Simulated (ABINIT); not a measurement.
# LuBi2O4Cl (P4/mmm): G0W0 on several meshes in ABINIT

Aim: the GW shift of LuBi2O4Cl (P4/mmm) against the k mesh.

Calculated with ABINIT 10.8.3; PBEsol and many-body steps on it, plane waves.

Report form: the programs' logs are mostly left out.

## (1) The starting structure

It takes space group P4/mmm (No. 123, tetragonal). The conventional cell has a = 3.823 Å, b = 3.823 Å, c = 8.856 Å, α = 90.00°, β = 90.00°, γ = 90.00°. Lu has 8 O at 2.34 Å nearest. Nearest to Bi lie 4 O at 2.23 Å. Nearest to Cl lie 8 Bi at 3.33 Å. Nearest to O lie 2 Bi at 2.23 Å and 2 Lu at 2.34 Å. Farther neighbours and most contacts between anions are not listed.

The cell and positions come from the Crystallography Open Database and are kept as given unless a step says otherwise. Spin-orbit coupling is left out unless a step names it.

## (2) Empty states on the mesh, 4×4×2 mesh, 235 bands

This step: ABINIT 10.8.3; DFT, PBEsol, plane waves, norm-conserving pseudopotentials.

The sums over transitions need many empty states on a uniform mesh; this step solves for them.

The input, run.abi:

```
acell 3*1.0 Angstrom
rprim 
  3.823200000000 0.000000000000 0.000000000000
  0.000000000000 3.823200000000 0.000000000000
  0.000000000000 0.000000000000 8.856000000000
ntypat 4
znucl 71 83 17 8
natom 8
typat 1 2 2 3 4 4 4 4
xred 
  0.000000000000 0.000000000000 0.000000000000
  0.500000000000 0.500000000000 0.719300000000
  0.500000000000 0.500000000000 0.280700000000
  0.000000000000 0.000000000000 0.500000000000
  0.500000000000 0.000000000000 0.848000000000
  0.000000000000 0.500000000000 0.848000000000
  0.500000000000 0.000000000000 0.152000000000
  0.000000000000 0.500000000000 0.152000000000
pp_dirpath "pseudos"
pseudos "Lu.upf, Bi.upf, Cl.upf, O.upf"
ecut 46
ngkpt 4 4 2
nshiftk 1
shiftk 0 0 0
kptopt 1
chksymbreak 0
iscf -2
irdden 1
istwfk *1
nband 235
nbdbuf 20
tolwfr 1e-09
nstep 60
prtvol 0
indata_prefix "in"
outdata_prefix "out"
tmpdata_prefix "tmp"
```

Command:

```console
> OMP_NUM_THREADS=1 mpirun -n 8 abinit run.abi > log
```

It took 10 min on 8 MPI ranks of Arm Neoverse N1, shared host; peak memory 1.3 GiB.

This step gave:

* gap: 1.089 eV
* k of the valence top: 0.5, 0.5, 0
* k of the conduction bottom: 0, 0, 0
* least direct gap: 1.474 eV
* k points computed: 12
* lowest point of the top converged band, above the valence top: 62.1187 eV

On this mesh the gap is 1.089 eV.

The density comes from a self-consistent run that is not shown.

## (3) Screening, 4×4×2 mesh, 113 bands, screening to 98 eV

The RPA dielectric matrix is built and inverted for each q.

This step: RPA screening on PBEsol, plane waves, norm-conserving pseudopotentials.

Changes to run.abi since step 2:

```diff
@@ -26,10 +26,11 @@
 chksymbreak 0
-iscf -2
-irdden 1
 istwfk *1
-nband 235
-nbdbuf 20
-tolwfr 1e-09
-nstep 60
-prtvol 0
+occopt 1
+irdwfk 1
+optdriver 3
+nband 113
+ecuteps 3.6
+inclvkb 2
+awtr 1
+symchi 1
 indata_prefix "in"
```

Wall time 5.2 min (8 MPI ranks); peak memory 7.9 GiB.

Numbers from this step:

- ε∞ with local fields, on this mesh, along the program's q direction: 5.921
- the same without local fields: 6.658
- plasma frequency: 30.27 eV
- plane waves in the screening matrix: 267

Local fields lower ε∞ by 11 %. On a Γ-centred mesh this coarse the value itself is usually too large, while a short band sum pulls it down.

## (4) 4×4×2

The self-energy is evaluated for the states that the input lists, and the levels follow from it, in one-shot runs by the linearised quasiparticle equation.

This step: G0W0 on PBEsol, plane waves, norm-conserving pseudopotentials.

Changes to run.abi since step 3:

```diff
@@ -29,8 +29,17 @@
 irdwfk 1
-optdriver 3
+optdriver 4
 nband 113
+gwcalctyp 0
+ecutsigx 46
+symsigma 1
+nkptgw 2
+kptgw 
+  0.5000000000 0.5000000000 0.0000000000
+  0.0000000000 0.0000000000 0.0000000000
+bdgw 
+  42 45
+  41 45
 ecuteps 3.6
-inclvkb 2
-awtr 1
-symchi 1
+irdscr 1
+ppmodel 1
 indata_prefix "in"
```

Elapsed: 28 s, on 8 MPI ranks; peak memory 4 GiB.

This step gave:

```yaml
g0w0_gap_on_the_points_computed: 0.9560 eV
starting_gap_on_the_mesh: 1.089 eV
k_of_the_valence_top: 0.5, 0.5, 0
k_of_the_conduction_bottom: 0, 0, 0
z_at_the_valence_top: 0.778
z_at_the_conduction_bottom: 0.843
least_direct_g0w0_gap_on_the_computed_points: 1.641 eV
```

The gap on the mesh goes from 1.09 eV to 0.96 eV, a correction of −0.13 eV.

## (5) Empty states on the mesh, 2×2×1 mesh, 123 bands

This step: DFT, PBEsol, plane waves, norm-conserving pseudopotentials.

Changes to run.abi since step 4:

```diff
@@ -21,3 +21,3 @@
 ecut 46
-ngkpt 4 4 2
+ngkpt 2 2 1
 nshiftk 1
@@ -26,20 +26,10 @@
 chksymbreak 0
+iscf -2
+irdden 1
 istwfk *1
-occopt 1
-irdwfk 1
-optdriver 4
-nband 113
-gwcalctyp 0
-ecutsigx 46
-symsigma 1
-nkptgw 2
-kptgw 
-  0.5000000000 0.5000000000 0.0000000000
-  0.0000000000 0.0000000000 0.0000000000
-bdgw 
-  42 45
-  41 45
-ecuteps 3.6
-irdscr 1
-ppmodel 1
+nband 123
+nbdbuf 10
+tolwfr 1e-09
+nstep 60
+prtvol 0
 indata_prefix "in"
```

Command:

```console
> OMP_NUM_THREADS=2 mpirun -n 3 abinit run.abi > log
```

It took 86 s on 3 MPI ranks; peak memory 0.41 GiB.

Numbers from this step:

| Quantity | Value |
| --- | --- |
| gap | 1.089 eV |
| k of the valence top | 0.5, 0.5, 0 |
| k of the conduction bottom | 0, 0, 0 |
| least direct gap | 1.474 eV |
| k points computed | 3 |
| lowest point of the top converged band, above the valence top | 31.36 eV |

On this mesh the gap is 1.089 eV.

## (6) Screening, 2×2×1 mesh, 113 bands, screening to 98 eV

This step: RPA screening on PBEsol, plane waves, norm-conserving pseudopotentials.

Changes to run.abi since step 5:

```diff
@@ -26,10 +26,11 @@
 chksymbreak 0
-iscf -2
-irdden 1
 istwfk *1
-nband 123
-nbdbuf 10
-tolwfr 1e-09
-nstep 60
-prtvol 0
+occopt 1
+irdwfk 1
+optdriver 3
+nband 113
+ecuteps 3.6
+inclvkb 2
+awtr 1
+symchi 1
 indata_prefix "in"
```

Command:

```console
> OMP_NUM_THREADS=1 mpirun -n 8 abinit run.abi > log
```

Elapsed: 45 s, on 8 MPI ranks; peak memory 3.7 GiB.

This step gave:

* ε∞ with local fields, on this mesh, along the program's q direction: 9.062
* the same without local fields: 9.999
* plasma frequency: 30.27 eV
* plane waves in the screening matrix: 267

## (7) 2×2×1

This step: G0W0 on PBEsol, plane waves, norm-conserving pseudopotentials.

Changes to run.abi since step 6:

```diff
@@ -29,8 +29,17 @@
 irdwfk 1
-optdriver 3
+optdriver 4
 nband 113
+gwcalctyp 0
+ecutsigx 46
+symsigma 1
+nkptgw 2
+kptgw 
+  0.5000000000 0.5000000000 0.0000000000
+  0.0000000000 0.0000000000 0.0000000000
+bdgw 
+  42 45
+  41 45
 ecuteps 3.6
-inclvkb 2
-awtr 1
-symchi 1
+irdscr 1
+ppmodel 1
 indata_prefix "in"
```

Run time: 14 s. Hardware: 8 MPI ranks; peak memory 1.5 GiB.

This step gave:

| Item | Value |
| --- | --- |
| G0W0 gap on the points computed | 0.7970 eV |
| starting gap on the mesh | 1.089 eV |
| k of the valence top | 0.5, 0.5, 0 |
| k of the conduction bottom | 0, 0, 0 |
| Z at the valence top | 0.77 |
| Z at the conduction bottom | 0.828 |
| least direct G0W0 gap on the computed points | 1.496 eV |

Against G0W0 in ABINIT (4×4×2 mesh, 113 bands, screening to 98 eV, Godby-Needs plasmon pole), the gap moves by −0.159 eV.

## (8) The runs together

Times are wall times on 8 MPI ranks of Arm Neoverse N1, shared host, good to a factor of about two. A run's time includes the screening step that it read.

```csv
run,mesh,bands,screening cutoff (eV),DFT gap (eV),gap on the mesh (eV),direct (eV),ε∞ used,time
4×4×2,4×4×2,113,98,1.089,0.956,1.641,5.92,5.6 min
2×2×1,2×2×1,113,98,1.089,0.797,1.496,9.06,59 s
```

## (9) Results

| Property | Result |
| --- | --- |
| 4×4×2 | 0.956 eV |
| 2×2×1 | 0.797 eV |
| known limits | not at the basis limit; exchange with frozen shells missing; no spin-orbit coupling; coarse k mesh |

**Reading.** 2×2×1: −0.159 eV against 4×4×2. Bands and cutoff are finite, so the gap is not at the basis limit. The miss can reach some tenths of an eV and take either sign; the mesh is an error of its own. In the G0W0 runs levels were corrected at 2 k points alone, so a gap called «on the mesh» is the least over those, and an edge elsewhere would be missed. The 4×4×2 mesh is coarse for this cell, which bears on the long-range parts of exchange and screening. Where an edge is built on 6p states of lead, bismuth or thallium, scalar-relativistic gaps usually stand too wide, by a few tenths to over one eV. The norm-conserving file of at least one element keeps a d shell over frozen s and p shells of the same row. Exchange with those shells is missing from the self-energy, an error of 0.3 to 0.9 eV in cases checked, whose sign depends on which edge lies on those atoms. The many-body steps are scalar-relativistic: spin-orbit coupling is not in them.

[Paths, hosts, dates, memory and timing lines, banners, echoed tables and standing remarks are left out of the program output.]

[Logs are printed without paths, hosts, clocks, repeated set-up lines and the standing remarks that a program may print on its own settings, such as how far it seeks lower states.]

[Runs of the session that timed out or met a known fault of the program may be left out.]

[Hosts, paths, dates, database ids (printed as entryN), source tags and the programs' standing remarks are cut or masked in the printed files.]

[G0W0 gaps are taken among the corrected bands and points alone; a level outside them can change the order at an edge.]

[Where the unnamed code stands beside ABINIT at settings called matched, ABINIT's density can come from a denser mesh and the files from another edition; pairs whose starting gaps differed by over 0.03 eV were left out, so agreement reads better than it is.]
